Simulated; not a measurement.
**Sensitivity of the G0W0 gap of SnH5CN2Cl3 (Amm2)**

Aim: change settings of a G0W0 run on SnH5CN2Cl3 (Amm2) and see what moves.

Method: G0W0 on PBE, plane waves, PAW; PAW set soft_1.

## (1) The structure

The structure is orthorhombic, space group Amm2 (No. 38). Conventional cell: a = 6.040 Å, b = 7.718 Å, c = 8.308 Å, α = 90.00°, β = 90.00°, γ = 90.00°. Nearest to Sn lie 6 Cl at 2.74 to 3.03 Å. H has 1 N at 1.02 Å nearest. H has 1 N at 1.01 Å nearest. Nearest to H lie 1 C at 1.09 Å. Nearest to C lie 1 H at 1.09 Å and 2 N at 1.31 Å. Nearest to N lie 2 H at 1.01 to 1.02 Å and 1 C at 1.31 Å. Farther neighbours and most contacts between anions are not listed.

The cell and positions are those that the Materials Project relaxed with its own functionals (PBE, PBE+U or r2SCAN), kept fixed.

## (2) The base run: 2×2×2 mesh, 439 empty bands, screening to 100 eV, PAW set soft_1 files

Now the one-shot GW correction: screening in the RPA, then the self-energy of the levels asked for. This step takes PAW set soft_1 files.

Input file input.yaml:

```yaml
crystal:
  lattice:
    - [6.040487, 0.0, 0.0]
    - [0.0, 3.859191, 4.153885]
    - [0.0, -3.859191, 4.153885]
  atoms:
    - { symbol: Sn, position: [0.5, 0.372251, 0.372251] }
    - { symbol: H, position: [0.205496, 0.725508, 0.725508] }
    - { symbol: H, position: [0.794504, 0.725508, 0.725508] }
    - { symbol: H, position: [0.329683, 0.916176, 0.916176] }
    - { symbol: H, position: [0.670317, 0.916176, 0.916176] }
    - { symbol: H, position: [0.0, 0.053322, 0.053322] }
    - { symbol: C, position: [0.0, 0.921717, 0.921717] }
    - { symbol: "N", position: [0.191086, 0.847581, 0.847581] }
    - { symbol: "N", position: [0.808914, 0.847581, 0.847581] }
    - { symbol: Cl, position: [0.5, 0.855812, 0.351215] }
    - { symbol: Cl, position: [0.5, 0.351215, 0.855812] }
    - { symbol: Cl, position: [0.0, 0.393951, 0.393951] }
kpoints:
  mp_grid: { grid: [2, 2, 2] }
hamiltonian:
  xc: pbe
  pseudopotentials: { kind: paw, paw: { folder: soft_1 } }
scf:
  occupations: { method: fixed }
gw:
  n_empty_bands: 439
  ecut_chi: 100
  qp_bands: [v4, c4]
  qp_kpoints: band_edges
  screening: { model: contour_deformation }
```

Command:

```sh
dft run input.yaml --threads 2 --pin off --max-ram 92160MiB --backend cuda --events-out ev --progress --plain --runs-dir out --devices 1 --max-vram 13GiB
```

Numbers of over 12 decimals in the logs are rounded to 6 here.

What it wrote:

```text
GPUs: using 1 of 1 available (devices: 1).
Engine: dft, x86_64-unknown-linux-gnu
Pseudopotentials: kind: paw
Pseudopotential: Sn, paw, valence charge 14, recommended cutoff 420 eV (normal), soft_1/Sn.paw
Pseudopotential: H, paw, valence charge 1, recommended cutoff 420 eV (normal), soft_1/H.paw
Pseudopotential: C, paw, valence charge 4, recommended cutoff 420 eV (normal), soft_1/C.paw
Pseudopotential: N, paw, valence charge 5, recommended cutoff 420 eV (normal), soft_1/N.paw
Pseudopotential: Cl, paw, valence charge 7, recommended cutoff 420 eV (normal), soft_1/Cl.paw
Functional definition: PBE
  parameter kappa = 0.804
  parameter beta = 0.066725
  exchange = pbe_x(kappa = kappa, mu = beta*pi^2/3)
  correlation = pbe_c(beta = beta)
device memory: the entry about to start is reckoned to put 1.7 GiB on a device that reports 42.2 GiB free (of which the cap on the GPU budget leaves the run 13.0 GiB)
GPU FFT provider: cuFFT
GPU libraries: cuBLAS 13.8.2, cuFFT 12.4.0, cuSOLVER 12.3.4
Crystal: 12 atoms, lattice volume = 193.666 Å³
Basis set: ecut = 420 eV, 3785 PW (Γ)
Bands: 39, of which v1, the nominal top of the filled ones, is band 27 counted from 1 (26 counted from 0)
Symmetry: 4 space group operations
Space group: Amm2 (ITA 38), of the structure as read, at distance tolerance 5.8e-5 Å
k-points: 6 of 8
Non-local potential: Sn, projectors of the file, l = 0: 2, l = 1: 2, l = 2: 2, l = 3: 1
Non-local potential: H, projectors of the file, l = 0: 2, l = 1: 1
Non-local potential: C, projectors of the file, l = 0: 2, l = 1: 2, l = 2: 1
Non-local potential: N, projectors of the file, l = 0: 2, l = 1: 2, l = 2: 1
Non-local potential: Cl, projectors of the file, l = 0: 2, l = 1: 2, l = 2: 1
PAW form: soft (Blöchl's): semilocal exchange-correlation on the pseudo side does not see the compensation charge
PAW one-centre angular grid: Sn, 590 points (default); XC on 64 Gauss nodes
PAW one-centre angular grid: H, 110 points (default); XC on 64 Gauss nodes
PAW one-centre angular grid: C, 110 points (default); XC on 64 Gauss nodes
PAW one-centre angular grid: N, 110 points (default); XC on 64 Gauss nodes
PAW one-centre angular grid: Cl, 110 points (default); XC on 64 Gauss nodes
Initial density: superposition of atomic densities (chi_scale 0.1, normalization cell), built separately for each of the 2 bonded fragments (scf.initial_density.interfragment_charge_transfer: auto; true builds it for the cell as a whole; a typed value also counts as a typed key of the start: scf.initial_density.chi_scale says what that changes, if anything)
Initial wavefunctions: pseudopotential atomic-orbital guess
GPU buffer pool allocated for 72000 grid points (all kernels)
[...]
NSCF: frozen V_eff on 1 k-points
SCF converged after 9 iterations
Free energy (F): -10366.961973 eV
Harris-Foulkes:  -10366.961973 eV  (|F-HF|=2.08e-8)
Internal energy: -10366.961973 eV  (E = F + TS)
E sigma→0 (E₀):  -10366.961973 eV
Fermi energy:    2.726207 eV
--- Per-component energies (eV) ---
  E_band       = -412.269816
  E_kinetic    = 1038.467940
  E_local      = -3361.057209  (includes V_loc(G=0)·N_el)
  E_nonlocal   = 336.045655
  E_hartree    = 1323.349533
  E_xc         = -654.927117
  E_vxc        = -689.896928  (∫ρ·V_xc dr)
  E_paw        = -6705.472996  (= ΣΔE_a)
  E_vpaw       = -382.525205  (= ΣTr[D̂ρ^β])
  E_aug_tail   = -0.002679  (compensation charges beyond the density's cutoff)
  E_ewald      = -2343.365099
  E_smearing   = -0.000000  (= −TS)
  E_closure    = -0.000000  (closes the sum)
  Σ components = -10366.961973   (vs F -10366.961973, Δ=0.00e0)
--- Band table (eV; the first three rows and the last of 6) ---
  k-point 0: bands = [... 23 lower, 0.1023, 0.3613, 0.6110, 0.8246, 5.4829, 6.4660, 7.0798, 7.7506, ... 8 higher]
  k-point 1: bands = [... 23 lower, 0.5001, 0.5245, 0.7341, 1.0974, 4.9894, 5.5191, 6.6668, 7.3848, ... 8 higher]
  k-point 2: bands = [... 23 lower, 0.4163, 0.6277, 0.6805, 2.0850, 4.4968, 4.5121, 5.6514, 6.2296, ... 8 higher]
  k-point 5: bands = [... 23 lower, 0.3208, 0.7376, 0.9153, 2.7262, 3.9796, 4.3052, 4.3741, 5.7031, ... 8 higher]
--- G₀W₀: contour deformation, 7 samples at zero and on the imaginary axis and 1 off it, 8 q-points, 439 empty bands' worth ---
  eigenvalues of the whole cell's RPA ε∞ on this k-mesh (on a slab, of 1 + 4πα/V) = 8.5842, 9.9753, 10.1857; static W/v taken at q = 0 is 0.104744
  gw.qp_kpoints: band_edges: 6 of 6 stored k-points solved, in 1 pass; an edge of the gap read off the rows below is read off those points alone
  `?` marks the rows in doubt; gw_qp.tsv's column doubts and the gw_qp event give each row's grounds
    ik  band        ε_KS         Σx   Σc(E_QP)       V_xc       Z   E_QP_lin       E_QP  E_QP is
     0    24      0.1023   -20.4587     3.4830   -16.1036  0.6995    -0.8166    -0.7698  root
     0    25      0.3613   -20.4727     3.4575   -16.1872  0.6934    -0.5079    -0.4666  root
     0    26      0.6110   -20.0854     3.5632   -15.6148  0.6906    -0.3514    -0.2964  root
     0    27      0.8246   -20.4398     3.6610   -15.8516  0.6903    -0.1614    -0.1027  root
     0    28      5.4829    -8.7389    -4.3218   -14.2393  0.7419     6.8046     6.6614  root ?
     0    29      6.4660    -5.6518    -4.0856   -10.2420  0.7644     6.9814     6.9704  root
     0    30      7.0798    -9.4317    -4.4189   -14.3275  0.6968     7.5679     7.5566  root
     0    31      7.7506    -7.6516    -4.3246   -12.3950  0.7176     8.1751     8.1694  root
     1    24      0.5001   -21.0545     3.4233   -16.7940  0.7064    -0.3775    -0.3371  root
[...]
5    28      3.9796    -6.9387    -3.7369   -10.9846  0.7510     4.2922     4.2885  root
     5    29      4.3052    -7.6237    -3.8729   -11.8742  0.7486     4.6887     4.6828  root
     5    30      4.3741    -7.4015    -3.8696   -11.6396  0.7475     4.7481     4.7426  root
     5    31      5.7031    -9.3505    -4.4444   -15.2533  0.7358     7.2219     7.1616  root
```

Wall time 17 s (1 × NVIDIA H100 80GB HBM3 (shared by 6 runs) with 2 threads of AMD EPYC 7R13 (Zen 3), shared host); peak memory 1.5 GiB; 20 s of CPU time.

The column dr2 measures how far the density is from self-consistency, as an energy; F and HF (Harris–Foulkes) agree once it is small.

This step gave:

| Property | Result |
| --- | --- |
| bands summed | 466 |
| RPA ε∞ on this mesh (eigenvalues) | 8.584, 9.975, 10.19 |
| plane waves in the screening matrix | 441 |
| q-points in the mesh | 8 |
| G0W0 gap on the mesh | 2.127 eV |
| k of the valence top | -0.5, -0.5, -0.5 |
| k of the conduction bottom | -0.5, -0.5, -0.5 |
| starting gap on the mesh | 1.253 eV |
| Z at the valence top | 0.7282 |
| Z at the conduction bottom | 0.7510 |
| least direct G0W0 gap on the computed points | 2.127 eV |

The gap on the mesh goes from 1.25 eV to 2.13 eV, a correction of +0.87 eV. Between the two edge states, bare exchange in place of the xc potential would open the gap by 6.17 eV, and correlation takes back 5.30 eV.

## (3) Variant: potentials

Other atomic data (norm-conserving) test the pseudisation: the cutoff goes from 420 to 1240 eV, with the same valence electrons.

This step: G0W0 on PBE, plane waves, norm-conserving pseudopotentials.

Changes to input.yaml since step 2:

```diff
@@ -22,3 +22,3 @@
   xc: pbe
-  pseudopotentials: { kind: paw, paw: { folder: soft_1 } }
+  pseudopotentials: { kind: nc }
 scf:
```

What it wrote:

```text
GPUs: using 1 of 1 available (devices: 1).
[...]
GPU FFT provider: cuFFT
GPU libraries: cuBLAS 13.8.2, cuFFT 12.4.0, cuSOLVER 12.3.4
Crystal: 12 atoms, lattice volume = 193.666 Å³
Basis set: ecut = 1240 eV, 19231 PW (Γ)
Bands: 39, of which v1, the nominal top of the filled ones, is band 27 counted from 1 (26 counted from 0)
[... 1 set-up line as in the run before ...]
[...]
k-points: 6 of 8
[...]
GPU buffer pool allocated for 373248 grid points (all kernels)
[...]
SCF iter   1: F=—  HF=-4388.007263 eV  |F-HF|=—  |Δ(HF+E_count)|=         —  Δρ=7.65e-2  dr2=9.36e0  ethr=3.10e-3  ⟨swp⟩=8.8  Hψ=1226  notcnv=0  defer=59
[...]
SCF iter  10: F=-4384.977135 eV  HF=-4384.977135 eV  |F-HF|=3.29e-9  |Δ(HF+E_count)|=   5.86e-8  Δρ=4.02e-6  dr2=2.69e-8  ethr=1.85e-10  ⟨swp⟩=30.7  Hψ=2994  notcnv=0
SCF 1 converged in 10 iterations: F = -4384.977135 eV  dr2 = 2.69e-8
[...]
0    27      0.8500   -20.4391     3.6632   -15.8525  0.6904    -0.1313    -0.0734  root
     0    28      5.5120    -8.7282    -4.3106   -14.2130  0.7421     6.8235     6.6863  root ?
     0    29      6.4993    -5.6346    -4.0819   -10.2174  0.7646     7.0110     7.0002  root
     0    30      7.1027    -9.4207    -4.4217   -14.3226  0.6970     7.5944     7.5829  root
     0    31      7.7742    -7.6545    -4.3313   -12.4106  0.7173     8.2048     8.1990  root
     1    24      0.5247   -21.0537     3.4258   -16.7907  0.7065    -0.3527    -0.3125  root
[...]
1    29      5.5485    -8.9564    -4.3212   -14.5932  0.7399     6.9292     6.8641  root ?
[...]
3    29      5.5542    -8.8295    -4.3458   -14.4894  0.7401     6.9339     6.8682  root ?
[...]
5    28      4.0044    -6.9258    -3.7420   -10.9767  0.7511     4.3169     4.3133  root
     5    29      4.3307    -7.6105    -3.8782   -11.8664  0.7487     4.7141     4.7083  root
     5    30      4.3989    -7.3882    -3.8748   -11.6310  0.7476     4.7724     4.7669  root
     5    31      5.7332    -9.3425    -4.4387   -15.2294  0.7360     7.2412     7.1814  root
[key lines of the parts left out:]
SCF converged after 10 iterations
Free energy (F): -4384.977135 eV
Fermi energy:    2.748214 eV
```

The job ended after 27 s (1 × NVIDIA H100 80GB HBM3 (shared by 6 runs) with 2 threads; peak memory 2.4 GiB).

The G0W0 gap on the mesh is 2.128 eV.

Against the base:

| setting | base | variant |
| --- | --- | --- |
| files | PAW set soft_1 | norm-conserving |

| quantity | variant | base |
| --- | --- | --- |
| starting gap on the mesh | 1.256 | 1.253 |
| G0W0 gap on the mesh | 2.128 | 2.127 |
| least direct G0W0 gap on the computed points | 2.128 | 2.127 |
| Z at the valence top | 0.728 | 0.728 |
| Z at the conduction bottom | 0.751 | 0.751 |

## (4) Variant: potentials

This step: G0W0 on PBE, plane waves, PAW.

Changes to input.yaml since step 3:

```diff
@@ -22,3 +22,3 @@
   xc: pbe
-  pseudopotentials: { kind: nc }
+  pseudopotentials: { kind: paw, source: dft }
 scf:
```

What it wrote:

```text
GPUs: using 1 of 1 available (devices: 1).
[...]
GPU FFT provider: cuFFT
GPU libraries: cuBLAS 13.8.2, cuFFT 12.4.0, cuSOLVER 12.3.4
Crystal: 12 atoms, lattice volume = 193.666 Å³
Basis set: ecut = 870 eV, 11305 PW (Γ)
Bands: 43, of which v1, the nominal top of the filled ones, is band 31 counted from 1 (30 counted from 0)
[... 1 set-up line as in the run before ...]
[...]
k-points: 6 of 8
[...]
GPU buffer pool allocated for 216000 grid points (all kernels)
[...]
SCF iter   1: F=—  HF=-14071.794546 eV  |F-HF|=—  |Δ(HF+E_count)|=         —  Δρ=8.86e-2  dr2=1.30e1  ethr=3.10e-3  ⟨swp⟩=5.0  Hψ=1044  notcnv=0  defer=54
[...]
SCF iter  10: F=-14067.517788 eV  HF=-14067.517788 eV  |F-HF|=9.33e-9  |Δ(HF+E_count)|=   2.20e-7  Δρ=2.21e-6  dr2=9.36e-9  ethr=1.61e-10  ⟨swp⟩=15.3  Hψ=1563  notcnv=0
SCF 1 converged in 10 iterations: F = -14067.517788 eV  dr2 = 9.36e-9
[...]
0    31      1.1307   -20.4399     3.6660   -15.8516  0.6903     0.1512     0.2083  root
     0    32      5.7939    -8.7298    -4.3112   -14.2185  0.7420     7.1073     6.9715  root ?
     0    33      6.7800    -5.6299    -4.0832   -10.2150  0.7645     7.2927     7.2819  root
     0    34      7.3865    -9.4088    -4.4273   -14.3050  0.6958     7.8669     7.8553  root
     0    35      8.0569    -7.6401    -4.3332   -12.3862  0.7159     8.4772     8.4698  root
     1    28      0.8060   -21.0514     3.4272   -16.7888  0.7063    -0.0690    -0.0294  root
[...]
1    33      5.8304    -8.9586    -4.3353   -14.5992  0.7399     7.2130     7.1357  root ?
[...]
3    33      5.8361    -8.8321    -4.3597   -14.4959  0.7402     7.2181     7.1401  root ?
[...]
5    32      4.2861    -6.9292    -3.7489   -10.9764  0.7508     4.5877     4.5843  root
     5    33      4.6115    -7.6106    -3.8848   -11.8632  0.7484     4.9848     4.9793  root
     5    34      4.6805    -7.3892    -3.8821   -11.6287  0.7474     5.0431     5.0379  root
     5    35      6.0150    -9.3451    -4.4544   -15.2362  0.7358     7.5249     7.4517  root
[key lines of the parts left out:]
SCF converged after 10 iterations
Free energy (F): -14067.517788 eV
Fermi energy:    3.032987 eV
```

Elapsed: 29 s, on 1 × NVIDIA H100 80GB HBM3 (shared by 6 runs) with 2 threads; peak memory 2 GiB.

The G0W0 gap on the mesh is 2.109 eV.

Against the base:

| setting | base | variant |
| --- | --- | --- |
| files | PAW set soft_1 | hard PAW |

| quantity | variant | base |
| --- | --- | --- |
| starting gap on the mesh | 1.253 | 1.253 |
| G0W0 gap on the mesh | 2.109 | 2.127 |
| least direct G0W0 gap on the computed points | 2.109 | 2.127 |
| Z at the valence top | 0.728 | 0.728 |
| Z at the conduction bottom | 0.751 | 0.751 |

## (5) Variant: frequency model

A plasmon pole stands in for the full frequency dependence of the screening; this run shows what that costs in accuracy.

This step: G0W0 on PBE, plane waves, PAW; PAW set soft_1.

Changes to input.yaml since step 4:

```diff
@@ -22,3 +22,3 @@
   xc: pbe
-  pseudopotentials: { kind: paw, source: dft }
+  pseudopotentials: { kind: paw, paw: { folder: soft_1 } }
 scf:
@@ -30,2 +30,2 @@
   qp_kpoints: band_edges
-  screening: { model: contour_deformation }
+  screening: { model: godby_needs }
```

What it wrote:

```text
GPUs: using 1 of 1 available (devices: 1).
[...]
GPU FFT provider: cuFFT
GPU libraries: cuBLAS 13.8.2, cuFFT 12.4.0, cuSOLVER 12.3.4
Crystal: 12 atoms, lattice volume = 193.666 Å³
Basis set: ecut = 420 eV, 3785 PW (Γ)
Bands: 39, of which v1, the nominal top of the filled ones, is band 27 counted from 1 (26 counted from 0)
[... 1 set-up line as in the run before ...]
[...]
k-points: 6 of 8
[...]
GPU buffer pool allocated for 72000 grid points (all kernels)
[...]
SCF iter   1: F=—  HF=-10369.682744 eV  |F-HF|=—  |Δ(HF+E_count)|=         —  Δρ=7.28e-2  dr2=8.74e0  ethr=3.10e-3  ⟨swp⟩=5.0  Hψ=906  notcnv=0  defer=54
[...]
SCF iter   9: F=-10366.961973 eV  HF=-10366.961973 eV  |F-HF|=2.08e-8  |Δ(HF+E_count)|=   4.16e-7  Δρ=2.36e-6  dr2=1.15e-8  ethr=1.85e-10  ⟨swp⟩=14.7  Hψ=1532  notcnv=0
SCF 1 converged in 9 iterations: F = -10366.961973 eV  dr2 = 1.15e-8
[...]
0    24      0.1023   -20.4587     3.4260   -16.1036  0.7556    -0.8366    -0.8267  root
     0    25      0.3613   -20.4727     3.3932   -16.1872  0.7519    -0.5400    -0.5309  root
     0    26      0.6110   -20.0854     3.4742   -15.6148  0.7500    -0.3973    -0.3854  root
     0    27      0.8246   -20.4398     3.5781   -15.8516  0.7488    -0.1978    -0.1855  root
     0    28      5.4829    -8.7389    -4.0496   -14.2393  0.7879     6.9534     6.9337  root
     0    29      6.4660    -5.6518    -4.0431   -10.2420  0.8108     7.0157     7.0130  root
     0    30      7.0798    -9.4317    -4.2661   -14.3275  0.7661     7.7135     7.7094  root
     0    31      7.7506    -7.6516    -4.2166   -12.3950  0.7845     8.2804     8.2774  root
[...]
5    28      3.9796    -6.9387    -3.6912   -10.9846  0.7945     4.3353     4.3342  root
     5    29      4.3052    -7.6237    -3.8226   -11.8742  0.7943     4.7348     4.7332  root
     5    30      4.3741    -7.4015    -3.8183   -11.6396  0.7931     4.7955     4.7939  root
     5    31      5.7031    -9.3505    -4.2387   -15.2533  0.7825     7.3945     7.3672  root
[key lines of the parts left out:]
SCF converged after 9 iterations
Free energy (F): -10366.961973 eV
Fermi energy:    2.726207 eV
```

Elapsed: 15 s, on 1 × NVIDIA H100 80GB HBM3 (shared by 6 runs) with 2 threads; peak memory 1.5 GiB; 17 s of CPU time.

The G0W0 gap on the mesh is 2.151 eV.

Against the base:

| setting | base | variant |
| --- | --- | --- |
| frequency model | contour deformation | plasmon pole |

| quantity | variant | base |
| --- | --- | --- |
| starting gap on the mesh | 1.253 | 1.253 |
| G0W0 gap on the mesh | 2.151 | 2.127 |
| least direct G0W0 gap on the computed points | 2.151 | 2.127 |
| Z at the valence top | 0.772 | 0.728 |
| Z at the conduction bottom | 0.795 | 0.751 |

## (6) Summary of results

```yaml
base: 2.13 eV, 17 s
potentials: 2.13 eV, 27 s
potentials: 2.11 eV, 29 s
frequency_model: 2.15 eV, 15 s
```

Potentials: the gap moves by +0.001 eV (the plane-wave cutoff goes from 420 to 1240 eV). Potentials: the gap moves by −0.02 eV (the plane-wave cutoff goes from 420 to 870 eV). Frequency model: the gap moves by +0.02 eV. All runs here use a coarse mesh and modest cutoffs; they test settings and are not final values. The 2×2×2 mesh is coarse for this cell (its supercell is 11 Å along the shortest edge). The RPA ε∞ on it, from the PBE start, is 8.58, 9.98 and 10.19; such meshes misread the long-range screening, most where the gap is narrow. The many-body steps are scalar-relativistic: spin-orbit coupling is not in them.

[Paths, hosts, dates, memory and timing lines, banners, echoed tables and standing remarks are left out of the program output.]

[Logs are printed without paths, hosts, clocks, repeated set-up lines and the standing remarks that a program may print on its own settings, such as how far it seeks lower states.]

[Runs of the session that timed out or met a known fault of the program may be left out.]

[Cells called generated may have been cut or substituted from an entry of the Crystallography Open Database or the Materials Project.]

[Hosts, paths, dates, database ids (printed as entryN), source tags and the programs' standing remarks are cut or masked in the printed files.]
